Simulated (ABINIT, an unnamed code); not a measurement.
# CdF2 (Fm-3m): Bethe-Salpeter spectra with ABINIT, part 2 of 3

How far does the k mesh set the exciton binding of CdF2 (Fm-3m)?

ABINIT 10.8.3 and the unnamed code; PBE and many-body steps on it, plane waves. Known limits of the many-body steps: not at the basis limit; d shell near the gap, gap tends to lie low; no spin-orbit coupling; coarse k mesh; bindings not settled in the k mesh.

So far. Step 5 (Excitons): The lowest state lies at 4.778 eV, 1.148 eV under the direct gap. Step 6 (Triplet (no exchange term)): The lowest triplet lies at 4.771 eV; without spin-orbit coupling triplets are dark, so no spectrum is read.

### 7. Beyond Tamm-Dancoff

Level of this step: Bethe-Salpeter equation on PBE with a scissors shift, plane waves, norm-conserving pseudopotentials (ABINIT).

Input file run.abi:

```
acell 3*1.0 Angstrom
rprim 
  0.000000000000 2.694000000000 2.694000000000
  2.694000000000 -0.000000000000 2.694000000000
  2.694000000000 2.694000000000 -0.000000000000
ntypat 2
znucl 48 9
natom 3
typat 1 2 2
xred 
  0.000000000000 0.000000000000 0.000000000000
  0.250000000000 0.250000000000 0.250000000000
  0.750000000000 0.750000000000 0.750000000000
pp_dirpath "pseudos"
pseudos "Cd.upf, F.upf"
ecut 47
ngkpt 4 4 4
nshiftk 1
shiftk 0 0 0
kptopt 1
chksymbreak 0
istwfk *1
occopt 1
irdwfk 1
optdriver 99
bs_calctype 1
mbpt_sciss 2.307 eV
bs_loband 12
nband 19
bs_exchange_term 1
bs_coulomb_term 11
bs_coupling 1
bs_algorithm 1
bs_freq_mesh 0 10 0.1 eV
zcut 0.15 eV
ecuteps 4
ecutwfn 23.5
inclvkb 2
irdscr 1
indata_prefix "in"
outdata_prefix "out"
tmpdata_prefix "tmp"
```

Run with:

```console
$ OMP_NUM_THREADS=1 mpirun -n 4 abinit run.abi > log
```

Numbers of over 12 decimals in the logs are rounded to 6 here.

Output:

```text
.Version 10.8.3 of ABINIT. v10.8.2 released Aug 2026.

 Symmetries : space group Fm -3 m (#225); Bravais cF (face-center cubic)
[... echo of the input left out ...]
== DATASET  1 ==================================================================
-   mpi_nproc: 4, omp_nthreads: 1 (-1 if OMP is not activated)

--- !DatasetInfo
iteration_state: {dtset: 1, }
dimensions: {natom: 3, nkpt: 8, mband: 19, nsppol: 1, nspinor: 1, nspden: 1, mpw: 1459, }
cutoff_energies: {ecut:  23.5, pawecutdg:  -1.0, }
electrons: {nelect:   3.40000000E+01, charge:   0.00000000E+00, occopt:   1.00000000E+00, tsmear:   1.00000000E-02, }

 Exciton: Calculation of dielectric properties by solving the Bethe-Salpeter equation
 in frequency domain and reciprocal space on a transitions basis set.
 Based on a program developed by L. Reining, V. Olevano, F. Sottile,
 S. Albrecht, and G. Onida. Incorporated in ABINIT by M. Giantomassi.

.Using double precision arithmetic ; gwpc =  8

[... cell and pseudopotentials left out ...]
--------------------------------------------------------------------------------

 ==== K-mesh for the wavefunctions ====
 Number of points in the irreducible wedge :     8
[... list of points left out ...]
 Together with 48 symmetry operations and time-reversal symmetry
 yields    64 points in the full Brillouin Zone.

 ==== Q-mesh for the screening function ====
 Number of points in the irreducible wedge :     8
[... list of points left out ...]
 Together with 48 symmetry operations and time-reversal symmetry
 yields    64 points in the full Brillouin Zone.

 vcoul_init : cutoff-mode = AUXILIARY_FUNCTION
 q-points for optical limit:   1
     1)      0.000010    0.000020    0.000030
 setmesh: FFT mesh size selected  =    24x   24x   24
[...]
q = (  0.000000  0.935591  0.000000) [r.l.u.]
 q = (  0.000000  0.000000  0.935591) [r.l.u.]
 q = (  0.000000  0.810245  0.810245) [r.l.u.]
 q = (  0.810245  0.000000  0.810245) [r.l.u.]
 q = (  0.810245  0.810245  0.000000) [r.l.u.]
 Number of electrons calculated from density =   33.9745; Expected =   34.0000
 average of density, n =  0.128746
 r_s =    1.2285
 omega_plasma =   34.6117 [eV]

. Writing resonant excitonic Hamiltonian on file out_BSR; file size=   0.00 [Gb].
. Writing coupling excitonic Hamiltonian on file out_BSC; file size=   0.00 [Gb].
. Direct diagonalization of the full excitonic Hamiltonian, Matrix size= 1536
. Using LAPACK sequential version to solve FHv = ev with H positive definite.
 First excitonic eigenvalue:    4.78 [eV].
 Last  excitonic eigenvalue:   16.26 [eV].

 GW  direct gap       5.93  0.00 [eV]
 EXC direct gap       4.78  0.00 [eV]
 EXC binding energy   1.14  0.00 [eV]

 Excitonic eigenvalues up to the GW energy gap [eV]
769 (  4.78  0.00)
770 (  4.79  0.00)
771 (  4.79  0.00)
772 (  5.27  0.00)
773 (  5.27  0.00)
774 (  5.27  0.00)

 Macroscopic dielectric function:
 omega [eV] <KS_RPA_nlf>  <GW_RPA_nlf>  <BSE>
   0.0000   1.9529   0.0000   1.7249   0.0000   1.9050  -0.0000
   0.1000   1.9531   0.0006   1.7250   0.0002   1.9052   0.0005
   0.2000   1.9537   0.0013   1.7252   0.0005   1.9057   0.0010
[...]
0.8000   1.9666   0.0053   1.7300   0.0019   1.9161   0.0042
   0.9000   1.9704   0.0060   1.7314   0.0022   1.9192   0.0048

 Writing KS-RPA macroscopic dielectric function without local fields to file: out_RPA_NLF_MDF
 Writing GW-RPA macroscopic dielectric function without local fields to file: out_GW_NLF_MDF
 Writing EXC Macroscopic dielectric function to file: out_EXC_MDF

== END DATASET(S) ==============================================================
================================================================================

 -outvars: echo values of variables after computation  --------
           etotal      0.0000000000E+00
            nband          19
             nkpt           8
          spgroup         225
 [... the other variables as echoed above ...]

 Calculation completed.
```

Numbers from this step:

- direct gap of the transition levels: 5.927 eV
- transitions in the window: 768
- lowest state: 4.78 eV
- binding of the lowest state below the direct gap: 1.147 eV
- Coulomb term of one mesh cell: 1.095 eV

The binding is 1.0 times the screened Coulomb term of one mesh cell (1.09 eV), so it is not shown settled.

The lowest state lies at 4.780 eV, 1.147 eV under the direct gap.

### 8. Dielectric constant by perturbation theory

This step: unnamed code; DFT, PBE, linear response to an electric field, plane waves, PAW.

ε∞ sets how strongly the crystal screens. Perturbation theory gives it with local fields and without a sum over empty bands.

Input file input.yaml:

```yaml
crystal:
  lattice:
    - [0.0, 2.694, 2.694]
    - [2.694, 0.0, 2.694]
    - [2.694, 2.694, 0.0]
  atoms:
    - { symbol: Cd, position: [0.0, 0.0, 0.0] }
    - { symbol: F, position: [0.25, 0.25, 0.25] }
    - { symbol: F, position: [0.75, 0.75, 0.75] }
kpoints:
  mp_grid: { grid: [8, 8, 8] }
hamiltonian:
  xc: pbe
scf:
  occupations: { method: fixed }
dielectric: {}
```

Run with:

```console
$ dft run input.yaml --threads 4 --pin off --max-ram 5529MiB --backend cpu --events-out ev --progress --plain --runs-dir out
```

Output:

```text
Engine: dft, aarch64-unknown-linux-gnu
Pseudopotentials: kind: paw
Pseudopotential: Cd, paw, valence charge 20, recommended cutoff 420 eV (normal), Cd.paw
Pseudopotential: F, paw, valence charge 7, recommended cutoff 420 eV (normal), F.paw
Functional definition: PBE
  parameter kappa = 0.804
  parameter beta = 0.066725
  exchange = pbe_x(kappa = kappa, mu = beta*pi^2/3)
  correlation = pbe_c(beta = beta)
[...]
0.00000    2.46869    0.00000
         0.00000   -0.00000    2.46869
    site 1:
        -1.23435    0.00000    0.00000
        -0.00000   -1.23435   -0.00000
         0.00000    0.00000   -1.23435
    site 2:
        -1.23435    0.00000    0.00000
        -0.00000   -1.23435   -0.00000
         0.00000    0.00000   -1.23435
  Z* charge neutrality: 5.826e-5 e pre-enforcement
  k-mesh period / interband length: 30.5 Å / 1.33 Å = 22.85 at k = (0.0000, 0.0000, 0.0000), direct gap 3.598 eV — 14 or more, which is no proof of convergence
[key lines of the parts left out:]
SCF converged after 7 iterations
Free energy (F): -9872.135515 eV
Fermi energy:    6.443710 eV
```

Wall time 4.5 s (4 threads); peak memory 0.43 GiB; 17 s of CPU time.

The field response gives a mean ε∞ of 2.85, which the model screening below takes as its input.

### 9. Model screening

This step: ABINIT 10.8.3; Bethe-Salpeter equation on PBE with a scissors shift, plane waves, norm-conserving pseudopotentials.

Changes to run.abi since step 7:

```diff
@@ -27,9 +27,9 @@
 mbpt_sciss 2.307 eV
-bs_loband 12
+bs_loband 8
 nband 19
 bs_exchange_term 1
-bs_coulomb_term 11
-bs_coupling 1
-bs_algorithm 1
-bs_freq_mesh 0 10 0.1 eV
+bs_coulomb_term 21
+bs_coupling 0
+bs_algorithm 2
+bs_freq_mesh 0 12 0.1 eV
 zcut 0.15 eV
@@ -38,3 +38,6 @@
 inclvkb 2
-irdscr 1
+mdf_epsinf 2.85
+irdden 1
+bs_haydock_niter 300
+bs_haydock_tol -0.02 0
 indata_prefix "in"
```

Run with:

```console
$ OMP_NUM_THREADS=1 mpirun -n 4 abinit run.abi > log
```

Output:

```text
.Version 10.8.3 of ABINIT. v10.8.2 released Aug 2026.

 Symmetries : space group Fm -3 m (#225); Bravais cF (face-center cubic)
[... echo of the input left out ...]
== DATASET  1 ==================================================================
-   mpi_nproc: 4, omp_nthreads: 1 (-1 if OMP is not activated)

--- !DatasetInfo
iteration_state: {dtset: 1, }
dimensions: {natom: 3, nkpt: 8, mband: 19, nsppol: 1, nspinor: 1, nspden: 1, mpw: 1459, }
cutoff_energies: {ecut:  23.5, pawecutdg:  -1.0, }
[...]
0.1000   1.9976   0.0006   1.7630   0.0002   1.9485   0.0005
   0.2000   1.9982   0.0013   1.7633   0.0005   1.9490   0.0010
[...]
0.8000   2.0113   0.0053   1.7682   0.0020   1.9595   0.0042
   0.9000   2.0151   0.0061   1.7696   0.0022   1.9625   0.0048

== END DATASET(S) ==============================================================
================================================================================

 -outvars: echo values of variables after computation  --------
           etotal      0.0000000000E+00
            nband          19
             nkpt           8
          spgroup         225
 [... the other variables as echoed above ...]

 Calculation completed.
```

Numbers from this step:

```
direct gap of the transition levels : 5.927 eV
transitions in the window           : 1280
Coulomb term of one mesh cell       : 1.058 eV
```

### 10. Empty states on the mesh, 6×6×6 mesh, 32 bands

This step: DFT, PBE, plane waves, norm-conserving pseudopotentials.

Input file run.abi:

```
acell 3*1.0 Angstrom
rprim 
  0.000000000000 2.694000000000 2.694000000000
  2.694000000000 -0.000000000000 2.694000000000
  2.694000000000 2.694000000000 -0.000000000000
ntypat 2
znucl 48 9
natom 3
typat 1 2 2
xred 
  0.000000000000 0.000000000000 0.000000000000
  0.250000000000 0.250000000000 0.250000000000
  0.750000000000 0.750000000000 0.750000000000
pp_dirpath "pseudos"
pseudos "Cd.upf, F.upf"
ecut 47
ngkpt 6 6 6
nshiftk 1
shiftk 0.11 0.21 0.31
kptopt 3
chksymbreak 0
iscf -2
irdden 1
istwfk *1
nband 32
nbdbuf 4
tolwfr 1e-09
nstep 60
prtvol 0
indata_prefix "in"
outdata_prefix "out"
tmpdata_prefix "tmp"
```

Output:

```text
.Version 10.8.3 of ABINIT. v10.8.2 released Aug 2026.

 Symmetries : space group Fm -3 m (#225); Bravais cF (face-center cubic)
[... echo of the input left out ...]
== DATASET  1 ==================================================================
-   mpi_nproc: 4, omp_nthreads: 1 (-1 if OMP is not activated)

--- !DatasetInfo
iteration_state: {dtset: 1, }
dimensions: {natom: 3, nkpt: 216, mband: 32, nsppol: 1, nspinor: 1, nspden: 1, mpw: 4083, }
cutoff_energies: {ecut:  47.0, pawecutdg:  -1.0, }
[...]
0.09707    0.23289    0.57946    0.58439    0.58451    0.77115    0.84383    0.84761
   0.97439    0.97640    0.97710    0.99101    0.99173    0.99724    1.32816    1.37008
 prteigrs : prtvol=0 or 1, do not print more k-points.

== END DATASET(S) ==============================================================
================================================================================

 -outvars: echo values of variables after computation  --------
            nband          32
             nkpt         216
          spgroup         225
 [... the other variables as echoed above ...]

 Calculation completed.
```

Numbers from this step:

```yaml
gap: 3.212 eV
k_of_the_valence_top: -0.4817, 0.2017, -0.2817
k_of_the_conduction_bottom: 0.0183, 0.035, 0.0517
least_direct_gap: 3.696 eV
k_points_computed: 216
lowest_point_of_the_top_converged_band_above_the_valence_top: 23.55 eV
```

On this mesh the gap is 3.212 eV.

### 11. Denser, shifted k mesh (6×6×6)

This step: Bethe-Salpeter equation on PBE with a scissors shift, plane waves, norm-conserving pseudopotentials.

Changes to run.abi since step 10:

```diff
@@ -21,10 +21,23 @@
 chksymbreak 0
-iscf -2
+istwfk *1
+occopt 1
+irdwfk 1
+optdriver 99
+bs_calctype 1
+mbpt_sciss 2.307 eV
+bs_loband 8
+nband 19
+bs_exchange_term 1
+bs_coulomb_term 21
+bs_coupling 0
+bs_algorithm 2
+bs_freq_mesh 0 12 0.1 eV
+zcut 0.15 eV
+ecuteps 3
+ecutwfn 23.5
+inclvkb 2
+mdf_epsinf 2.85
 irdden 1
-istwfk *1
-nband 32
-nbdbuf 4
-tolwfr 1e-09
-nstep 60
-prtvol 0
+bs_haydock_niter 300
+bs_haydock_tol -0.02 0
 indata_prefix "in"
```

Output:

```text
.Version 10.8.3 of ABINIT. v10.8.2 released Aug 2026.

 Symmetries : space group Fm -3 m (#225); Bravais cF (face-center cubic)
[... echo of the input left out ...]
== DATASET  1 ==================================================================
-   mpi_nproc: 4, omp_nthreads: 1 (-1 if OMP is not activated)

--- !DatasetInfo
iteration_state: {dtset: 1, }
dimensions: {natom: 3, nkpt: 216, mband: 19, nsppol: 1, nspinor: 1, nspden: 1, mpw: 1447, }
cutoff_energies: {ecut:  23.5, pawecutdg:  -1.0, }
[...]
0.1000   1.9994   0.0006   1.7679   0.0002   1.9812   0.0005
   0.2000   2.0000   0.0012   1.7682   0.0005   1.9818   0.0011
[...]
0.8000   2.0123   0.0050   1.7730   0.0019   1.9926   0.0044
   0.9000   2.0159   0.0057   1.7743   0.0022   1.9957   0.0050

== END DATASET(S) ==============================================================
================================================================================

 -outvars: echo values of variables after computation  --------
           etotal      0.0000000000E+00
            nband          19
             nkpt         216
          spgroup         225
 [... the other variables as echoed above ...]

 Calculation completed.
```

Numbers from this step:

- direct gap of the transition levels: 6.003 eV
- transitions in the window: 4320
- Coulomb term of one mesh cell: 0.7052 eV

The ε₂ has structure finer than the step of the table below, so its rows give means over 0.5 eV, whole bins alone (the curve runs from 0 to 11.9 eV). Peaks (eV: height): BSE 5.60: 3.92, 11.00: 2.68; no electron-hole interaction 8.30: 1.39, 9.30: 1.41, 11.40: 1.41; Kohn-Sham, no shift 7.00: 1.41, 10.30: 2.73.

Mean over the three Cartesian directions of q; broadening 0.15 eV; transition window only. Limits: finite bands, cutoff and mesh; d shell near the gap, gap tends to lie low; no spin-orbit coupling; exciton not shown settled in the k mesh. ε₂ against photon energy; means over each step:

| photon energy (eV) | BSE | no electron-hole interaction | Kohn-Sham, no shift |
| --- | --- | --- | --- |
| 0.5 | 0.00272 | 0.00120 | 0.00308 |
| 1.0 | 0.00562 | 0.00244 | 0.00645 |
| 1.5 | 0.00897 | 0.00381 | 0.0105 |
| 2.0 | 0.0131 | 0.00533 | 0.0159 |
| 2.5 | 0.0186 | 0.00711 | 0.0242 |
| 3.0 | 0.0265 | 0.00932 | 0.0395 |
| 3.5 | 0.0393 | 0.0122 | 0.0871 |
| 4.0 | 0.0630 | 0.0160 | 0.360 |
| 4.5 | 0.120 | 0.0218 | 0.726 |
| 5.0 | 0.366 | 0.0315 | 1.05 |
| 5.5 | 2.42 | 0.0529 | 1.12 |
| 6.0 | 2.02 | 0.135 | 1.34 |
| 6.5 | 1.70 | 0.558 | 1.24 |
| 7.0 | 1.39 | 0.860 | 1.32 |
| 7.5 | 1.17 | 1.06 | 1.26 |
| 8.0 | 1.21 | 1.22 | 1.19 |
| 8.5 | 1.31 | 1.34 | 1.11 |
| 9.0 | 1.25 | 1.22 | 1.31 |
| 9.5 | 1.38 | 1.32 | 1.35 |
| 10.0 | 1.04 | 1.24 | 2.05 |
| 10.5 | 0.893 | 1.16 | 2.32 |
| 11.0 | 2.03 | 1.16 | 1.39 |
| 11.5 | 1.27 | 1.33 | 0.980 |

### 12. Empty states on the mesh, 8×8×8 mesh, 32 bands

This step: DFT, PBE, plane waves, norm-conserving pseudopotentials.

Input file run.abi:

```
acell 3*1.0 Angstrom
rprim 
  0.000000000000 2.694000000000 2.694000000000
  2.694000000000 -0.000000000000 2.694000000000
  2.694000000000 2.694000000000 -0.000000000000
ntypat 2
znucl 48 9
natom 3
typat 1 2 2
xred 
  0.000000000000 0.000000000000 0.000000000000
  0.250000000000 0.250000000000 0.250000000000
  0.750000000000 0.750000000000 0.750000000000
pp_dirpath "pseudos"
pseudos "Cd.upf, F.upf"
ecut 47
ngkpt 8 8 8
nshiftk 1
shiftk 0.11 0.21 0.31
kptopt 3
chksymbreak 0
iscf -2
irdden 1
istwfk *1
nband 32
nbdbuf 4
tolwfr 1e-09
nstep 60
prtvol 0
indata_prefix "in"
outdata_prefix "out"
tmpdata_prefix "tmp"
```

Output:

```text
.Version 10.8.3 of ABINIT. v10.8.2 released Aug 2026.

 Symmetries : space group Fm -3 m (#225); Bravais cF (face-center cubic)
[... echo of the input left out ...]
== DATASET  1 ==================================================================
-   mpi_nproc: 4, omp_nthreads: 1 (-1 if OMP is not activated)

--- !DatasetInfo
iteration_state: {dtset: 1, }
dimensions: {natom: 3, nkpt: 512, mband: 32, nsppol: 1, nspinor: 1, nspden: 1, mpw: 4084, }
cutoff_energies: {ecut:  47.0, pawecutdg:  -1.0, }
[...]
0.09704    0.23164    0.58115    0.58397    0.58404    0.76867    0.84561    0.84778
   0.97519    0.97632    0.97671    0.99134    0.99175    0.99488    1.32745    1.37630
 prteigrs : prtvol=0 or 1, do not print more k-points.

== END DATASET(S) ==============================================================
================================================================================

 -outvars: echo values of variables after computation  --------
            nband          32
             nkpt         512
          spgroup         225
 [... the other variables as echoed above ...]

 Calculation completed.
```

This step gave:

- gap: 3.172 eV
- k of the valence top: -0.4862, -0.2237, 0.2888
- k of the conduction bottom: 0.0138, 0.0263, 0.0388
- least direct gap: 3.663 eV
- k points computed: 512
- lowest point of the top converged band, above the valence top: 23.50 eV

On this mesh the gap is 3.172 eV.

### 13. Denser, shifted k mesh (8×8×8)

This step: Bethe-Salpeter equation on PBE with a scissors shift, plane waves, norm-conserving pseudopotentials.

Changes to run.abi since step 12:

```diff
@@ -21,10 +21,23 @@
 chksymbreak 0
-iscf -2
+istwfk *1
+occopt 1
+irdwfk 1
+optdriver 99
+bs_calctype 1
+mbpt_sciss 2.307 eV
+bs_loband 12
+nband 19
+bs_exchange_term 1
+bs_coulomb_term 21
+bs_coupling 0
+bs_algorithm 2
+bs_freq_mesh 0 12 0.1 eV
+zcut 0.15 eV
+ecuteps 3
+ecutwfn 23.5
+inclvkb 2
+mdf_epsinf 2.85
 irdden 1
-istwfk *1
-nband 32
-nbdbuf 4
-tolwfr 1e-09
-nstep 60
-prtvol 0
+bs_haydock_niter 300
+bs_haydock_tol -0.02 0
 indata_prefix "in"
```

Output:

```text
.Version 10.8.3 of ABINIT. v10.8.2 released Aug 2026.

 Symmetries : space group Fm -3 m (#225); Bravais cF (face-center cubic)
[... echo of the input left out ...]
== DATASET  1 ==================================================================
-   mpi_nproc: 4, omp_nthreads: 1 (-1 if OMP is not activated)

--- !DatasetInfo
iteration_state: {dtset: 1, }
dimensions: {natom: 3, nkpt: 512, mband: 19, nsppol: 1, nspinor: 1, nspden: 1, mpw: 1448, }
cutoff_energies: {ecut:  23.5, pawecutdg:  -1.0, }
[...]
0.1000   1.9559   0.0006   1.7308   0.0002   1.9343   0.0005
   0.2000   1.9565   0.0012   1.7311   0.0005   1.9348   0.0010
[...]
0.8000   1.9686   0.0050   1.7358   0.0019   1.9453   0.0043
   0.9000   1.9721   0.0056   1.7371   0.0021   1.9484   0.0049

== END DATASET(S) ==============================================================
================================================================================

 -outvars: echo values of variables after computation  --------
           etotal      0.0000000000E+00
            nband          19
             nkpt         512
          spgroup         225
 [... the other variables as echoed above ...]

 Calculation completed.
```

Numbers from this step:

- direct gap of the transition levels: 5.970 eV
- transitions in the window: 6144
- Coulomb term of one mesh cell: 0.5289 eV

Mean over the three Cartesian directions of q; broadening 0.15 eV; transition window only. Limits: finite bands, cutoff and mesh; d shell near the gap, gap tends to lie low; no spin-orbit coupling; exciton not shown settled in the k mesh. Table of ε₂ by photon energy; read off at these points:

| photon energy (eV) | BSE | no electron-hole interaction | Kohn-Sham, no shift |
| --- | --- | --- | --- |
| 0.00 | 0 | 0 | 0 |
| 0.30 | 0.0016 | 7.0e-4 | 0.0018 |
| 0.60 | 0.0032 | 0.0014 | 0.0037 |
| 1.00 | 0.0055 | 0.0024 | 0.0063 |
| 1.30 | 0.0073 | 0.0032 | 0.0086 |
| 1.60 | 0.0094 | 0.004 | 0.0112 |
| 1.90 | 0.0118 | 0.0049 | 0.0144 |
| 2.30 | 0.0157 | 0.0062 | 0.0199 |
| 2.60 | 0.0193 | 0.0074 | 0.0257 |
| 2.90 | 0.0239 | 0.00867 | 0.0341 |
| 3.20 | 0.0298 | 0.0101 | 0.0477 |
| 3.50 | 0.0378 | 0.0119 | 0.0756 |
| 3.90 | 0.0541 | 0.0148 | 0.216 |
| 4.20 | 0.0744 | 0.0177 | 0.574 |
| 4.50 | 0.110 | 0.0213 | 0.700 |
| 4.80 | 0.181 | 0.0262 | 0.948 |
| 5.10 | 0.375 | 0.0333 | 1.22 |
| 5.50 | 2.34 | 0.0496 | 1.15 |
| 5.70 | 3.88 | 0.0649 | 1.09 |
| 5.80 | 2.75 | 0.0768 | 1.17 |
| 6.10 | 1.92 | 0.150 | 1.22 |
| 6.20 | 2.18 | 0.212 | 1.27 |
| 6.40 | 1.72 | 0.479 | 1.33 |
| 6.80 | 1.30 | 0.695 | 1.30 |
| 7.10 | 1.23 | 0.944 | 1.32 |
| 7.40 | 1.38 | 1.23 | 1.30 |
| 7.70 | 1.26 | 1.17 | 1.26 |
| 8.00 | 1.13 | 1.09 | 1.21 |
| 8.40 | 1.22 | 1.22 | 1.08 |
| 8.70 | 1.28 | 1.34 | 1.14 |
| 9.00 | 1.25 | 1.28 | 1.40 |
| 9.30 | 1.36 | 1.29 | 1.20 |
| 9.60 | 1.25 | 1.30 | 1.32 |
| 10.00 | 1.03 | 1.27 | 2.03 |
| 10.30 | 0.795 | 1.21 | 2.52 |
| 10.60 | 0.802 | 1.06 | 2.20 |
| 10.90 | 1.60 | 1.10 | 1.46 |
| 11.10 | 2.82 | 1.20 | 1.09 |
| 11.30 | 1.60 | 1.40 | 0.981 |
| 11.60 | 0.892 | 1.20 | 0.899 |
| 11.90 | 0.609 | 1.32 | 0.992 |

(Continued in part 3 of 3.)

[Paths, hosts, dates, memory and timing lines, banners, echoed tables and standing remarks are left out of the program output.]

[Logs are printed without paths, hosts, clocks, repeated set-up lines and the standing remarks that a program may print on its own settings, such as how far it seeks lower states.]

[Runs of the session that timed out or met a known fault of the program may be left out.]

[Hosts, paths, dates, database ids (printed as entryN), source tags and the programs' standing remarks are cut or masked in the printed files.]

[G0W0 gaps are taken among the corrected bands and points alone; a level outside them can change the order at an edge.]

[Where the unnamed code stands beside ABINIT at settings called matched, ABINIT's density can come from a denser mesh and the files from another edition; pairs whose starting gaps differed by over 0.03 eV were left out, so agreement reads better than it is.]
